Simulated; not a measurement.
# SbSI (Pnma): a band-gap study from LDA to G0W0 at the band limit, part 2 of 2

The study climbs from cheap functionals to G0W0 on SbSI (Pnma) and then asks what each convergence step is worth.

Density functionals, hybrids, G0W0, plane waves, PAW. Known limits of the many-body steps: not at the basis limit; no spin-orbit coupling; coarse k mesh.

So far. Step 9 (G0W0, 2×4×2 mesh, 1064 empty bands, screening to 120 eV): Against the run with 2×4×2 mesh, 494 empty bands, screening to 72 eV, the gap moves by +0.06 eV. Step 10 (G0W0@HSE06, 2×4×2 mesh, 1064 empty bands, screening to …): Against the run with 2×4×2 mesh, 1064 empty bands, screening to 120 eV on LDA, the gap moves by +0.30 eV, while the start moved by +0.74 eV.

The database entry behind the starting cell differs from later determinations by our own check (chain axis about 1.5 % long), so it need not match the best structure at ambient conditions.

In doubt: masses and optical values from hybrid runs of this build are listed as unsure (steps 10, 13), which bears on the screening that GW takes from such a start.

## 11. G0W0@LDA, 2×4×2 mesh, 1064 empty bands, screening to 120 eV, plasmon pole

A plasmon pole stands in for the full frequency dependence of the screening; this run shows what that costs in accuracy.

This step: G0W0 on LDA, plane waves, PAW.

input.yaml

```yaml
crystal:
  lattice:
    - [8.49, 0.0, 0.0]
    - [0.0, 4.16, 0.0]
    - [0.0, 0.0, 10.1]
  atoms:
    - { symbol: Sb, position: [0.1164504664, 0.25, 0.8747998122] }
    - { symbol: Sb, position: [0.8835495336, 0.75, 0.1252001878] }
    - { symbol: Sb, position: [0.6164504664, 0.25, 0.6252001878] }
    - { symbol: Sb, position: [0.3835495336, 0.75, 0.3747998122] }
    - { symbol: S, position: [0.8426985438, 0.25, 0.9594393797] }
    - { symbol: S, position: [0.1573014562, 0.75, 0.0405606203] }
    - { symbol: S, position: [0.3426985438, 0.25, 0.5405606203] }
    - { symbol: S, position: [0.6573014562, 0.75, 0.4594393797] }
    - { symbol: I, position: [0.5156151656, 0.25, 0.1753025536] }
    - { symbol: I, position: [0.4843848344, 0.75, 0.8246974464] }
    - { symbol: I, position: [0.0156151656, 0.25, 0.3246974464] }
    - { symbol: I, position: [0.9843848344, 0.75, 0.6753025536] }
kpoints:
  mp_grid: { grid: [2, 4, 2] }
hamiltonian:
  xc: lda
scf:
  occupations: { method: fixed }
gw:
  n_empty_bands: 1064
  ecut_chi: 120.0
  qp_bands: [v4, c4]
  qp_kpoints: band_edges
  screening: { model: godby_needs }
```

The run is started by

```bash
dft run input.yaml --threads 3 --pin off --max-ram 92160MiB --backend cuda --events-out ev --progress --plain --runs-dir out --devices 1 --max-vram 13GiB
```

The job ended after 2.2 min (1 × NVIDIA H100 80GB HBM3 (shared by 6 runs) with 3 threads of AMD EPYC 7R13 (Zen 3), shared host; peak memory 6 GiB; 4.7 min of CPU time).

This step gave:

- bands summed: 1140
- plasmon-pole fit frequency: 24.24 eV
- RPA ε∞ on this mesh (eigenvalues): 7.153, 10.40, 14.28
- plane waves in the screening matrix: 1063
- G0W0 gap on the mesh: 2.138 eV
- k of the valence top: 0, -0.5, -0.5
- k of the conduction bottom: -0.5, 0, -0.5
- starting gap on the mesh: 1.446 eV
- least direct G0W0 gap on the computed points: 2.424 eV

Against the run with 2×4×2 mesh, 1064 empty bands, screening to 120 eV, the gap moves by −0.011 eV.

## 12. G0W0@LDA, 2×4×2 mesh, 1578 empty bands, screening to 156 eV, hard PAW files

Other atomic data (hard PAW) test the pseudisation: the cutoff goes from 420 to 520 eV and the valence electrons from 152 to 176, which opens shells that were frozen. Bands and screening cutoff change too, so the step is no clean test of the files.

input.yaml, as its differences from that of step 11:

```diff
@@ -22,2 +22,3 @@
   xc: lda
+  pseudopotentials: { kind: paw, source: dft }
 scf:
@@ -25,6 +26,6 @@
 gw:
-  n_empty_bands: 1064
-  ecut_chi: 120.0
+  n_empty_bands: 1578
+  ecut_chi: 156.0
   qp_bands: [v4, c4]
   qp_kpoints: band_edges
-  screening: { model: godby_needs }
+  screening: { model: contour_deformation }
```

The job ended after 2.9 min (1 × NVIDIA H100 80GB HBM3 (shared by 6 runs) with 3 threads; peak memory 9.1 GiB; 4.5 min of CPU time).

This step gave:

```
bands summed                                 : 1666
RPA ε∞ on this mesh (eigenvalues)            : 7.155, 10.41, 14.28
plane waves in the screening matrix          : 1585
G0W0 gap on the mesh                         : 2.180 eV
k of the valence top                         : 0, -0.5, -0.5
k of the conduction bottom                   : -0.5, 0, -0.5
starting gap on the mesh                     : 1.445 eV
least direct G0W0 gap on the computed points : 2.439 eV
```

Against the run with 2×4×2 mesh, 1064 empty bands, screening to 120 eV, the gap moves by +0.03 eV.

## 13. G0W0@PBE0, 2×4×2 mesh, 1064 empty bands, screening to 120 eV

This step: G0W0 on PBE0, plane waves, PAW.

input.yaml, as its differences from that of step 12:

```diff
@@ -21,4 +21,3 @@
 hamiltonian:
-  xc: lda
-  pseudopotentials: { kind: paw, source: dft }
+  xc: pbe0
 scf:
@@ -26,4 +25,4 @@
 gw:
-  n_empty_bands: 1578
-  ecut_chi: 156.0
+  n_empty_bands: 1064
+  ecut_chi: 120.0
   qp_bands: [v4, c4]
```

The job ended after 5.2 min (1 × NVIDIA H100 80GB HBM3 (shared by 6 runs) with 3 threads; peak memory 5.4 GiB).

This step gave:

```yaml
bands_summed: 1140
rpa_eps_infinity_on_this_mesh_eigenvalues: 4.965, 6.441, 8.524
plane_waves_in_the_screening_matrix: 1063
g0w0_gap_on_the_mesh: 2.629 eV
k_of_the_valence_top: 0, -0.5, -0.5
k_of_the_conduction_bottom: -0.5, 0, -0.5
starting_gap_on_the_mesh: 2.831 eV
least_direct_g0w0_gap_on_the_computed_points: 2.907 eV
```

Against the run with 2×4×2 mesh, 1064 empty bands, screening to 120 eV on HSE06, the gap moves by +0.18 eV, while the start moved by +0.64 eV.

## 14. The ladder

Times are wall times on 1 × NVIDIA H100 80GB HBM3 (shared by 6 runs) with 3 threads of AMD EPYC 7R13 (Zen 3), shared host, good to a factor of about two. G0W0 rows are gaps on the mesh, lowered by the amount that the mesh misses the start's edges, a rough step that assumes the same correction there.

| level | gap (eV) | least direct gap (eV) | time |
| --- | --- | --- | --- |
| LDA | 1.44 | 1.59 | 14 s |
| LDA+SOC | 1.26 | 1.40 | 15 s |
| HSE06 | 2.18 | 2.40 | 57 s |
| PBE0 | 2.82 | 3.05 | 72 s |
| G0W0@LDA (174 empty bands) | 2.03 | - | 21 s |
| G0W0@LDA (494 empty bands) | 2.09 | - | 55 s |
| G0W0@LDA (1064 empty bands) | 2.15 | - | 93 s |
| G0W0@HSE06 (1064 empty bands) | 2.45 | - | 5.9 min |
| G0W0@LDA (1064 empty bands, plasmon pole) | 2.14 | - | 2.2 min |
| G0W0@LDA (1578 empty bands, hard PAW) | 2.18 | - | 2.9 min |
| G0W0@PBE0 (1064 empty bands) | 2.62 | - | 5.2 min |

## 15. Adding up the best estimate

| term | eV | running total (eV) |
| --- | --- | --- |
| G0W0 on the mesh, top rung | 2.149 | 2.149 |
| to the limit, by a line in one over the bands through the two top rungs | +0.056 | 2.205 |
| spin-orbit change, from LDA | −0.184 | 2.021 |

Changes that are not added in, each against a run with equal bands and cutoff:

| change | eV |
| --- | --- |
| start HSE06 | +0.30 |
| plasmon pole in place of full frequency | −0.01 |
| start PBE0 | +0.48 |

## 16. What came out

```yaml
lda_gap: 1.44 eV, indirect
hse06: 2.18 eV
pbe0: 2.82 eV
g0w0_top_rung_on_the_mesh: 2.15 eV
best_estimate_g0w0_lda_with_spin_orbit_change: 2.02 eV
gw_settings_of_the_top_rung: 2×4×2 mesh, 1064 empty bands, screening to 120 eV
known_limits: one-shot GW, static lattice; one k mesh, untested; coarse k mesh
```

In words: The best estimate for G0W0@LDA is 2.02 eV, indirect by LDA+SOC, against 1.26 eV at the start (both with spin-orbit coupling). The pair of rungs below gives a limit −0.06 eV away. On hard PAW files with 1666 bands the gap on the mesh is 2.18 eV, against a limit of 2.20 eV on default PAW files; that run is itself short of its own limit, so the pair doesn't isolate the files. Of the changes left open the largest, +0.48 eV, comes from starting at PBE0. Among the functionals HSE06 comes nearest: −0.02 eV from the estimate without its spin-orbit term (2.20 eV). That ranking leans on the start chosen for G0W0. The RPA ε∞ on the GW mesh averages 10.6 against 10.7 from perturbation theory, which takes a denser mesh of its own and holds the xc response as well. The coupling also moves a band edge to another k point, so its change of the gap does not carry over to G0W0 exactly. All runs took 23 min, 81 % of it in G0W0. The 2×4×2 mesh is coarse for this cell (its supercell is 17 Å along the shortest edge). The RPA ε∞ on it, from the LDA start, is 7.15, 10.40 and 14.28; such meshes misread the long-range screening, most where the gap is narrow.

[Paths, hosts, dates, memory and timing lines, banners, echoed tables and standing remarks are left out of the program output.]

[Logs are printed without paths, hosts, clocks, repeated set-up lines and the standing remarks that a program may print on its own settings, such as how far it seeks lower states.]

[Runs of the session that timed out or met a known fault of the program may be left out.]

[Cells called generated may have been cut or substituted from an entry of the Crystallography Open Database or the Materials Project.]

[Hosts, paths, dates, database ids (printed as entryN), source tags and the programs' standing remarks are cut or masked in the printed files.]
